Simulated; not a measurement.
# CaO (Fm-3m): Al_Ca, q = +1

How does the lattice of CaO (Fm-3m) respond to Al_Ca at charge +1, and which states lie at the filling edge? The model is a cell of 64 host atoms with 1 Ca taken out and 1 Al put in.

Program: an electronic-structure code. Level of theory: plane-wave PAW DFT, PBE; relaxation and single points of a defect supercell at fixed charge in a uniform background. Results are calculated unless marked as measured.

**1. Starting point**

The cell holds 64 atoms: 31 Ca, 32 O and 1 Al. Its edges and angles: a = 9.660 Å, b = 9.660 Å, c = 9.660 Å, α = 90.0°, β = 90.0°, γ = 90.0°. It derives from CaO (space group Fm-3m). Nearest the centre at fractional (0.500, 0.500, 0.500): Al57 at 0.00 Å, O31 at 2.42 Å, O61 at 2.42 Å, O53 at 2.42 Å, O63 at 2.42 Å, O62 at 2.42 Å, O46 at 2.42 Å, Ca12 at 3.42 Å. The cell carries charge +1.

As a file:

```xyz
64
Lattice="9.6604 0.0000 0.0000 0.0000 9.6604 0.0000 0.0000 0.0000 9.6604" Properties=species:S:1:pos:R:3 pbc="T T T"
Ca    0.0000    0.0000    0.0000
Ca    0.0000    2.4151    2.4151
Ca    2.4151    0.0000    2.4151
Ca    2.4151    2.4151    0.0000
O     0.0000    0.0000    2.4151
O     0.0000    2.4151    0.0000
O     2.4151    0.0000    0.0000
O     2.4151    2.4151    2.4151
Ca    0.0000    0.0000    4.8302
Ca    0.0000    2.4151    7.2453
Ca    2.4151    0.0000    7.2453
Ca    2.4151    2.4151    4.8302
O     0.0000    0.0000    7.2453
O     0.0000    2.4151    4.8302
O     2.4151    0.0000    4.8302
O     2.4151    2.4151    7.2453
Ca    0.0000    4.8302    0.0000
Ca    0.0000    7.2453    2.4151
Ca    2.4151    4.8302    2.4151
Ca    2.4151    7.2453    0.0000
O     0.0000    4.8302    2.4151
O     0.0000    7.2453    0.0000
O     2.4151    4.8302    0.0000
O     2.4151    7.2453    2.4151
Ca    0.0000    4.8302    4.8302
Ca    0.0000    7.2453    7.2453
Ca    2.4151    4.8302    7.2453
Ca    2.4151    7.2453    4.8302
O     0.0000    4.8302    7.2453
O     0.0000    7.2453    4.8302
O     2.4151    4.8302    4.8302
O     2.4151    7.2453    7.2453
Ca    4.8302    0.0000    0.0000
Ca    4.8302    2.4151    2.4151
Ca    7.2453    0.0000    2.4151
Ca    7.2453    2.4151    0.0000
O     4.8302    0.0000    2.4151
O     4.8302    2.4151    0.0000
O     7.2453    0.0000    0.0000
O     7.2453    2.4151    2.4151
Ca    4.8302    0.0000    4.8302
Ca    4.8302    2.4151    7.2453
Ca    7.2453    0.0000    7.2453
Ca    7.2453    2.4151    4.8302
O     4.8302    0.0000    7.2453
O     4.8302    2.4151    4.8302
O     7.2453    0.0000    4.8302
O     7.2453    2.4151    7.2453
Ca    4.8302    4.8302    0.0000
Ca    4.8302    7.2453    2.4151
Ca    7.2453    4.8302    2.4151
Ca    7.2453    7.2453    0.0000
O     4.8302    4.8302    2.4151
O     4.8302    7.2453    0.0000
O     7.2453    4.8302    0.0000
O     7.2453    7.2453    2.4151
Al    4.8302    4.8302    4.8302
Ca    4.8302    7.2453    7.2453
Ca    7.2453    4.8302    7.2453
Ca    7.2453    7.2453    4.8302
O     4.8302    4.8302    7.2453
O     4.8302    7.2453    4.8302
O     7.2453    4.8302    4.8302
O     7.2453    7.2453    7.2453
```

Screening for the image-charge correction: ε∞ = 3.79, ε0 = 16.74, from a response run on this crystal (DFPT, PBE) at that run's own cell.

The cell's shortest repeat is 9.7 Å.

**2. Geometry, PBE**

Random displacements of about 0.03 Å break the site symmetry at the start, so that the relaxation can reach a distorted minimum if there is one. Forces are taken at the zone centre alone. The cell holds 1 electron fewer than the neutral one, with a uniform background that keeps it neutral on the whole.

qp1.relax_smeared/input.yaml

```yaml
crystal:
  lattice:
    - [4.83021057, 0.0, 0.0]
    - [0.0, 4.83021057, 0.0]
    - [0.0, 0.0, 4.83021057]
  atoms:
    - { symbol: Ca, position: [0.0, 0.0, 0.0] }
    - { symbol: Ca, position: [0.0, 0.5, 0.5] }
    - { symbol: Ca, position: [0.5, 0.0, 0.5] }
    - { symbol: Ca, position: [0.5, 0.5, 0.0] }
    - { symbol: O, position: [0.0, 0.0, 0.5] }
    - { symbol: O, position: [0.0, 0.5, 0.0] }
    - { symbol: O, position: [0.5, 0.0, 0.0] }
    - { symbol: O, position: [0.5, 0.5, 0.5] }
  supercell: [2, 2, 2]
  defects: [{ substitution: { at: 56, symbol: Al } }]
total_charge: 1
basis:
  ecutwfc: 420
  xc_grid: 2
hamiltonian:
  xc: pbe
  pseudopotentials: { kind: paw, paw: { folder: soft_1 } }
kpoints:
  mp_grid: { grid: [1, 1, 1] }
scf:
  occupations: { method: fermi_dirac, width: 0.01 }
  max_iter: 100
output:
  forces: true
  charged_corrections: { epsilon: 3.79, static_epsilon: 16.74 }
relax:
  f_tol: 0.008
  max_steps: 80
  random_displacement: { amplitude: 0.03, seed: 5 }
checkpoint:
  write: "../qp1.relax_smeared.run"
  compress: false
  write_wavefunctions: true
  write_every: 100000
```

The run is started by

```
dft run input.yaml --threads 4 --pin off --max-ram 7536MiB --backend cpu --events-out ev --progress --plain --runs-dir out
```

Numbers of over 12 decimals in the logs are rounded to 6 here.

Output:

```text
[... repeated set-up lines and file paths are left out, and long positions are rounded to six places ...]
Engine: dft, aarch64-unknown-linux-gnu
Pseudopotentials: kind: paw
Pseudopotential: Ca, paw, valence charge 10, recommended cutoff 420 eV (normal), soft_1/Ca.paw
Pseudopotential: O, paw, valence charge 6, recommended cutoff 420 eV (normal), soft_1/O.paw
Pseudopotential: Al, paw, valence charge 3, recommended cutoff 420 eV (normal), soft_1/Al.paw
Functional definition: PBE
  parameter kappa = 0.804
  parameter beta = 0.066725
  exchange = pbe_x(kappa = kappa, mu = beta*pi^2/3)
  correlation = pbe_c(beta = beta)
Crystal: 64 atoms, lattice volume = 901.547 Å³
Basis set: ecut = 420 eV, 17557 PW (Γ), exchange–correlation on 144×144×144 points (8 copies of the dense FFT grid, shifted against one another)
Bands: 316, of which v1, the nominal top of the filled ones, is band 252 counted from 1 (251 counted from 0)
Symmetry: 1 space group operations
k-points: 1
Non-local potential: Ca, projectors of the file, l = 0: 3, l = 1: 2, l = 2: 2
Non-local potential: O, projectors of the file, l = 0: 2, l = 1: 2, l = 2: 1
Non-local potential: Al, projectors of the file, l = 0: 2, l = 1: 2, l = 2: 1
PAW form: soft (Blöchl's): semilocal exchange-correlation on the pseudo side does not see the compensation charge
PAW one-centre angular grid: Ca, 110 points (default); XC on 64 Gauss nodes
PAW one-centre angular grid: O, 110 points (default); XC on 64 Gauss nodes
PAW one-centre angular grid: Al, 110 points (default); XC on 64 Gauss nodes
Initial density: superposition of atomic densities (chi_scale 0.1, normalization cell, long waves kept (reshape's long-wave potential 0.24 eV rms))
Initial wavefunctions: pseudopotential atomic-orbital guess
Functional: x = pbe(κ = 0.804, μ = 0.219515), c = pbe(β = 0.066725)
SCF iter   1: F=—  HF=-75155.351253 eV  |F-HF|=—  |Δ(HF+E_count)|=         —  Δρ=9.74e-2  dr2=9.70e1  ethr=3.10e-3  ⟨swp⟩=10.0  Hψ=1632  notcnv=0  defer=18
preconditioner: auto → Resta (q_TF=auto, 2.476 Å⁻¹)  ε∞=3.5  [insulator: Δε(μ)=1.617 eV  Ē_g=16.562 eV  σ=0.010 eV  W_gap=1.00  n_scr=250 (ndim 8)  ℏωp=26.0 eV  f_vac=0.000  D(μ)=0.00/eV (n_scr^D=0)  ε∞_Penn≈3.5]
SCF iter   2: F=—  HF=-75134.305357 eV  |F-HF|=—  |Δ(HF+E_count)|=    2.10e1  Δρ=4.47e-2  dr2=2.07e1  ethr=3.10e-3  ⟨swp⟩=4.0  Hψ=622  notcnv=0  defer=60
SCF iter   3: F=—  HF=-75131.094825 eV  |F-HF|=—  |Δ(HF+E_count)|=    3.21e0  Δρ=1.85e-2  dr2=3.87e0  ethr=3.10e-3  ⟨swp⟩=3.0  Hψ=624  notcnv=0  defer=60
SCF iter   4: F=—  HF=-75131.014994 eV  |F-HF|=—  |Δ(HF+E_count)|=   7.98e-2  Δρ=7.34e-3  dr2=6.16e-1  ethr=7.68e-4  ⟨swp⟩=3.0  Hψ=465  notcnv=0  defer=60
SCF iter   5: F=—  HF=-75131.137608 eV  |F-HF|=—  |Δ(HF+E_count)|=   1.23e-1  Δρ=2.56e-3  dr2=6.15e-2  ethr=1.22e-4  ⟨swp⟩=3.0  Hψ=499  notcnv=0  defer=60
SCF iter   6: F=—  HF=-75131.141859 eV  |F-HF|=—  |Δ(HF+E_count)|=   4.25e-3  Δρ=8.55e-4  dr2=4.96e-3  ethr=1.22e-5  ⟨swp⟩=3.0  Hψ=392  notcnv=0  defer=60
SCF iter   7: F=—  HF=-75131.145393 eV  |F-HF|=—  |Δ(HF+E_count)|=   3.53e-3  Δρ=2.49e-4  dr2=4.28e-4  ethr=9.84e-7  ⟨swp⟩=2.0  Hψ=388  notcnv=0  defer=60
SCF iter   8: F=—  HF=-75131.147197 eV  |F-HF|=—  |Δ(HF+E_count)|=   1.80e-3  Δρ=1.71e-4  dr2=2.16e-4  ethr=8.50e-8  ⟨swp⟩=2.0  Hψ=538  notcnv=0  defer=60
SCF iter   9: F=—  HF=-75131.147179 eV  |F-HF|=—  |Δ(HF+E_count)|=   1.85e-5  Δρ=3.61e-5  dr2=7.33e-6  ethr=4.29e-8  ⟨swp⟩=2.0  Hψ=372  notcnv=0  defer=60
SCF iter  10: F=-75131.147188 eV  HF=-75131.147188 eV  |F-HF|=4.04e-7  |Δ(HF+E_count)|=   9.31e-6  Δρ=1.07e-5  dr2=7.57e-7  ethr=3.17e-10  ⟨swp⟩=4.0  Hψ=919  notcnv=0
SCF 1 converged in 10 iterations: F = -75131.147188 eV  dr2 = 7.57e-7
  greatest PAW one-centre occupation: 0.995 electrons in one spin orbital (limit 2), on the Ca atom at site 49 (counted from 0), in its partial waves of l = 0
relax step   1: F+E_penalty+E_count = -75131.14718834 eV  Δ(F+E_penalty+E_count) = +0.000e0 eV  max|allowed force component| = 1.967e0 eV/Å  Δτ_max = 0.0000 Å  (10 SCF iters, dr2 threshold 1.60e-6 eV, accepted)
[... the SCF cycles and remarks between the steps are left out from here to the last step ...]
relax step   2: F+E_penalty+E_count = -75132.73384327 eV  Δ(F+E_penalty+E_count) = -1.587e0 eV  max|allowed force component| = 7.712e-1 eV/Å  Δτ_max = 0.1955 Å  (7 SCF iters, dr2 threshold 1.00e-4 eV, accepted)
relax step   3: F+E_penalty+E_count = -75133.18953930 eV  Δ(F+E_penalty+E_count) = -4.557e-1 eV  max|allowed force component| = 6.546e-1 eV/Å  Δτ_max = 0.1877 Å  (7 SCF iters, dr2 threshold 3.72e-5 eV, accepted)
relax step   4: F+E_penalty+E_count = -75133.38065509 eV  Δ(F+E_penalty+E_count) = -1.911e-1 eV  max|allowed force component| = 1.470e-1 eV/Å  Δτ_max = 0.1884 Å  (6 SCF iters, dr2 threshold 6.59e-5 eV, accepted)
relax step   5: F+E_penalty+E_count = -75133.42995655 eV  Δ(F+E_penalty+E_count) = -4.930e-2 eV  max|allowed force component| = 1.322e-1 eV/Å  Δτ_max = 0.0776 Å  (7 SCF iters, dr2 threshold 1.35e-6 eV, accepted)
relax step   6: F+E_penalty+E_count = -75133.47012145 eV  Δ(F+E_penalty+E_count) = -4.016e-2 eV  max|allowed force component| = 1.751e-1 eV/Å  Δτ_max = 0.0643 Å  (7 SCF iters, dr2 threshold 1.09e-6 eV, accepted)
relax step   7: F+E_penalty+E_count = -75133.52662573 eV  Δ(F+E_penalty+E_count) = -5.650e-2 eV  max|allowed force component| = 4.518e-1 eV/Å  Δτ_max = 0.1971 Å  (7 SCF iters, dr2 threshold 2.48e-5 eV, accepted)
relax step   8: F+E_penalty+E_count = -75133.56148377 eV  Δ(F+E_penalty+E_count) = -3.486e-2 eV  max|allowed force component| = 9.787e-2 eV/Å  Δτ_max = 0.0684 Å  (5 SCF iters, dr2 threshold 1.00e-4 eV, accepted)
relax step   9: F+E_penalty+E_count = -75133.56363726 eV  Δ(F+E_penalty+E_count) = -2.153e-3 eV  max|allowed force component| = 2.847e-2 eV/Å  Δτ_max = 0.0195 Å  (6 SCF iters, dr2 threshold 5.99e-7 eV, accepted)
SCF iter   1: F=—  HF=-75133.562714 eV  |F-HF|=—  |Δ(HF+E_count)|=         —  Δρ=2.42e-4  dr2=6.67e-4  ethr=1.03e-6  ⟨swp⟩=6.0  Hψ=934  notcnv=0  defer=57
SCF iter   2: F=—  HF=-75133.562538 eV  |F-HF|=—  |Δ(HF+E_count)|=   1.76e-4  Δρ=1.13e-4  dr2=1.36e-4  ethr=1.32e-7  ⟨swp⟩=2.0  Hψ=550  notcnv=0  defer=57
SCF iter   3: F=—  HF=-75133.562496 eV  |F-HF|=—  |Δ(HF+E_count)|=   4.14e-5  Δρ=5.42e-5  dr2=2.49e-5  ethr=2.69e-8  ⟨swp⟩=2.0  Hψ=507  notcnv=0  defer=57
SCF iter   4: F=—  HF=-75133.563734 eV  |F-HF|=—  |Δ(HF+E_count)|=   1.24e-3  Δρ=2.71e-5  dr2=4.48e-6  ethr=4.94e-9  ⟨swp⟩=2.0  Hψ=508  notcnv=0  defer=57
SCF iter   5: F=—  HF=-75133.563735 eV  |F-HF|=—  |Δ(HF+E_count)|=   8.06e-7  Δρ=1.18e-5  dr2=9.85e-7  ethr=8.89e-10  ⟨swp⟩=2.0  Hψ=508  notcnv=0  defer=57
SCF iter   6: F=—  HF=-75133.563735 eV  |F-HF|=—  |Δ(HF+E_count)|=   3.90e-8  Δρ=4.33e-6  dr2=8.56e-8  ethr=1.96e-10  ⟨swp⟩=2.0  Hψ=477  notcnv=0  defer=57
SCF iter   7: F=-75133.563735 eV  HF=-75133.563735 eV  |F-HF|=8.15e-9  |Δ(HF+E_count)|=   1.02e-7  Δρ=1.18e-6  dr2=8.27e-9  ethr=1.27e-11  ⟨swp⟩=3.0  Hψ=824  notcnv=0
SCF 10 converged in 7 iterations: F = -75133.563735 eV  dr2 = 8.27e-9
relax step  10: F+E_penalty+E_count = -75133.56373528 eV  Δ(F+E_penalty+E_count) = -9.802e-5 eV  max|allowed force component| = 2.236e-3 eV/Å  Δτ_max = 0.0090 Å  (7 SCF iters, accepted)
NSCF: frozen V_eff on 1 k-points
the band table was solved once a step of the walk had ended and its energy, with any forces and stress, was formed, with the checks that follow a solve (1292 applications of the Hamiltonian). They found nothing against the state; [...]
SCF converged after 7 iterations
Free energy (F): -75133.563735 eV
Harris-Foulkes:  -75133.563735 eV  (|F-HF|=8.15e-9)
Internal energy: -75133.563735 eV  (E = F + TS)
E sigma→0 (E₀):  -75133.563735 eV
Fermi energy:    9.321070 eV
--- Per-component energies (eV) ---
  E_band       = -3260.473995
  E_kinetic    = 13355.750766
  E_local      = -28630.838802  (includes V_loc(G=0)·N_el)
  E_nonlocal   = 4474.355301
  E_hartree    = 9550.681628
  E_xc         = -6350.337478
  E_vxc        = -7949.795222  (∫ρ·V_xc dr)
  E_paw        = -32490.614350  (= ΣΔE_a)
  E_vpaw       = -3611.333973  (= ΣTr[D̂ρ^β])
  E_aug_tail   = 0.024082  (compensation charges beyond the density's cutoff)
  E_ewald      = -35042.584881
  E_smearing   = -0.000000  (= −TS)
  E_closure    = 0.000000  (closes the sum)
  E_deformation_potential = 18.699397  (in the stress; not in F)
  Σ components = -75133.563735   (vs F -75133.563735, Δ=0.00e0)
--- Forces (eV/Å), atoms counted from 1 ---
  atom   1  Ca     0.00010967     0.00007287    -0.00016520
  atom   2  Ca    -0.00003130     0.00013700    -0.00001187
  [... 9 atoms left out ...]
  atom  12  Ca    -0.00046962    -0.00018220    -0.00039554
  [... 6 atoms left out ...]
  atom  19  Ca    -0.00039192    -0.00017915    -0.00029481
  [... 11 atoms left out ...]
  atom  31  O      0.00020647    -0.00007377    -0.00043966
  [... 2 atoms left out ...]
  atom  34  Ca    -0.00021638     0.00038901     0.00024870
  [... 11 atoms left out ...]
  atom  46  O     -0.00013247    -0.00039282     0.00010482
  [... 6 atoms left out ...]
  atom  53  O     -0.00044199    -0.00000216    -0.00065368
  [... 3 atoms left out ...]
  atom  57  Al     0.00212721    -0.00029032    -0.00223595
  [... 3 atoms left out ...]
  atom  61  O      0.00032222    -0.00004305    -0.00024672
  atom  62  O      0.00004414    -0.00016353     0.00003568
  atom  63  O      0.00069997    -0.00008782     0.00063338
  [... 1 atom left out ...]
  max |Σ_I F_I| component: 5.01e-5 eV/Å
--- Charged-cell corrections in eV (Makov–Payne, q = +1.000 e, ε = 16.740) ---
  F (periodic)     = -75133.563735  (uncorrected; the corrections below are reported, never added to it)
  E_corr1          = +0.126321  (monopole, q²α_M/2εL)
  F Makov-Payne    = -75133.437414  (F + E_corr1; no measured alignment; for a localised charge, not one spread in a band: unchecked)
  no potential alignment in this run, which stands beside a crystal: run the host's input off dft write-host-input, and read the two finished runs by dft place-levels (neither reads a slab, a wire or a sheet, whose cell leaves a vacuum)
--- Band table (eV) ---
  k-point 0: bands = ["-30.9566", "-30.3476", "-30.3380", "-30.3201", [... 308 left out ...] "15.0943", "15.1097", "15.1274", "15.1512"]
--- Relaxed structure (10 steps of the walk, 10 accepted, 0 SCFs on fresh bases) ---
  F+E_penalty+E_count = -75133.56373528 eV   max|allowed force component| = 2.236e-3 eV/Å
  atoms:
    - { symbol: Ca, position: [-0.001139, 3.609362098554851e-5, 0.000939] }
    - { symbol: Ca, position: [-0.000298, 0.250895, 0.249731] }
    [... 9 atoms left out ...]
    - { symbol: Ca, position: [0.248113, 0.249963, 0.500279] }
    [... 6 atoms left out ...]
    - { symbol: Ca, position: [0.254102, 0.500021, 0.247755] }
    [... 11 atoms left out ...]
    - { symbol: O, position: [0.276501, 0.500104, 0.504978] }
    [... 2 atoms left out ...]
    - { symbol: Ca, position: [0.499828, 0.259526, 0.249857] }
    [... 11 atoms left out ...]
    - { symbol: O, position: [0.499991, 0.309163, 0.499809] }
    [... 6 atoms left out ...]
    - { symbol: O, position: [0.499755, 0.500045, 0.231585] }
    [... 3 atoms left out ...]
    - { symbol: Al, position: [0.467596, 0.500132, 0.532205] }
    [... 3 atoms left out ...]
    - { symbol: O, position: [0.494824, 0.500104, 0.723300] }
    - { symbol: O, position: [0.499949, 0.691268, 0.499849] }
    - { symbol: O, position: [0.768209, 0.500047, 0.500041] }
    [... 1 atom left out ...]
```

The job ended after 73 s (4 threads of Arm Neoverse V1, shared host; peak memory 1.2 GiB).

Step by step:

```csv
step,energy less that of the first step (eV),largest force component (eV/Å)
1,0.0000,1.9672
2,-1.5867,0.7712
3,-2.0424,0.6546
4,-2.2335,0.1470
5,-2.2828,0.1322
6,-2.3229,0.1751
7,-2.3794,0.4518
8,-2.4143,0.0979
9,-2.4164,0.0285
10,-2.4165,0.0022
```

The atoms that moved most (Å, from the sites as typed, ahead of the random displacement, the mean shift of all atoms taken out):

```csv
atom,dx,dy,dz,length
O46,-0.001,0.571,0.001,0.571
O62,-0.002,-0.568,0.002,0.568
Al57,-0.314,0.001,0.314,0.444
O31,0.255,0.001,0.051,0.260
O61,-0.051,0.001,-0.255,0.260
O53,-0.003,0.000,-0.175,0.175
O63,0.175,0.000,0.003,0.175
Ca27,-0.071,0.000,0.071,0.100
```

The largest force component ends at 0.0022 eV/Å, within the tolerance of 0.008 eV/Å. The energy fell by 2.42 eV, counted from the randomly displaced start.

Neighbours of Al57 at the end:

```
atom  distance (Å)
 O61         1.865
 O31         1.865
 O46         1.897
 O62         1.899
 O63         2.921
 O53         2.921
Ca27         3.071
Ca58         3.229
Ca28         3.229
Ca42         3.230
Ca12         3.230
```

[end of part 1 of 2]

[Logs are printed without paths, hosts, clocks, repeated set-up lines and the standing remarks that a program may print on its own settings, such as how far it seeks lower states.]

[Hosts, paths, dates, database ids (printed as entryN), source tags and the programs' standing remarks are cut or masked in the printed files.]

[A defect's name tells the site on which it was built; relaxed atoms can leave that site.]

[For some hosts the program warned that the k-mesh of the response run may be too coarse for force constants and the static dielectric constant; such warnings are not shown here.]
